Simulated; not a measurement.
# Direct or indirect: Mg2Ge (Fm-3m)

Space group Fm-3m (No. 225). a = 6.378 Å, b = 6.378 Å, c = 6.378 Å, α = 90.00°, β = 90.00°, γ = 90.00°
```
atom  site  symmetry       x       y       z
  Ge    4a      m-3m  0.0000  0.0000  0.0000
  Mg    8c      -43m  0.2500  0.2500  0.7500
```

Method: PBE, independent particles, without spin-orbit coupling, line width 0.2 eV (Gaussian). The band structure gives a fundamental gap of 0.14 eV. The spectrum of vertical transitions near the edge:

```
E (eV)  Im ε, E ∥ xyz
  0.00           0.00
  0.12           0.00
  0.24           0.00
  0.36           0.00
  0.48           0.00
  0.60           0.00
  0.72           0.00
  0.84           0.03
  0.96           0.14
  1.08           0.39
  1.20           0.74
  1.32           1.09
  1.44           1.54
  1.56           2.65
  1.68           5.67
  1.80          10.74
  1.92          15.30
  2.04          17.57
  2.16          19.65
  2.28          24.85
  2.40          34.13
```

**Question.** Is the gap direct or indirect, and about where do vertical transitions set in?

**Answer.** Indirect, by the band path, whose least direct gap is 1.06 eV. The curves fit this: they stay near zero above 0.14 eV and rise only from about 1.1 eV, though a forbidden direct transition would look alike. Lines are broadened by 0.2 eV, which spreads the edge, and phonons, which would give weak absorption from the fundamental gap up, are left out.

Run times and hardware (PBE, Mg2Ge, 3 atoms, cutoff 420 eV), all on 2 threads of Intel Xeon 6975P-C (Granite Rapids), shared host:

| run | k-mesh | dense mesh | wall time |
| --- | --- | --- | --- |
| SCF and bands | 6×6×6 | – | 1.2 s |
| SCF and optical response | 8×8×8 | 11×11×11 | 20 s |

[Logs are printed without paths, hosts, clocks, repeated set-up lines and the standing remarks that a program may print on its own settings, such as how far it seeks lower states.]
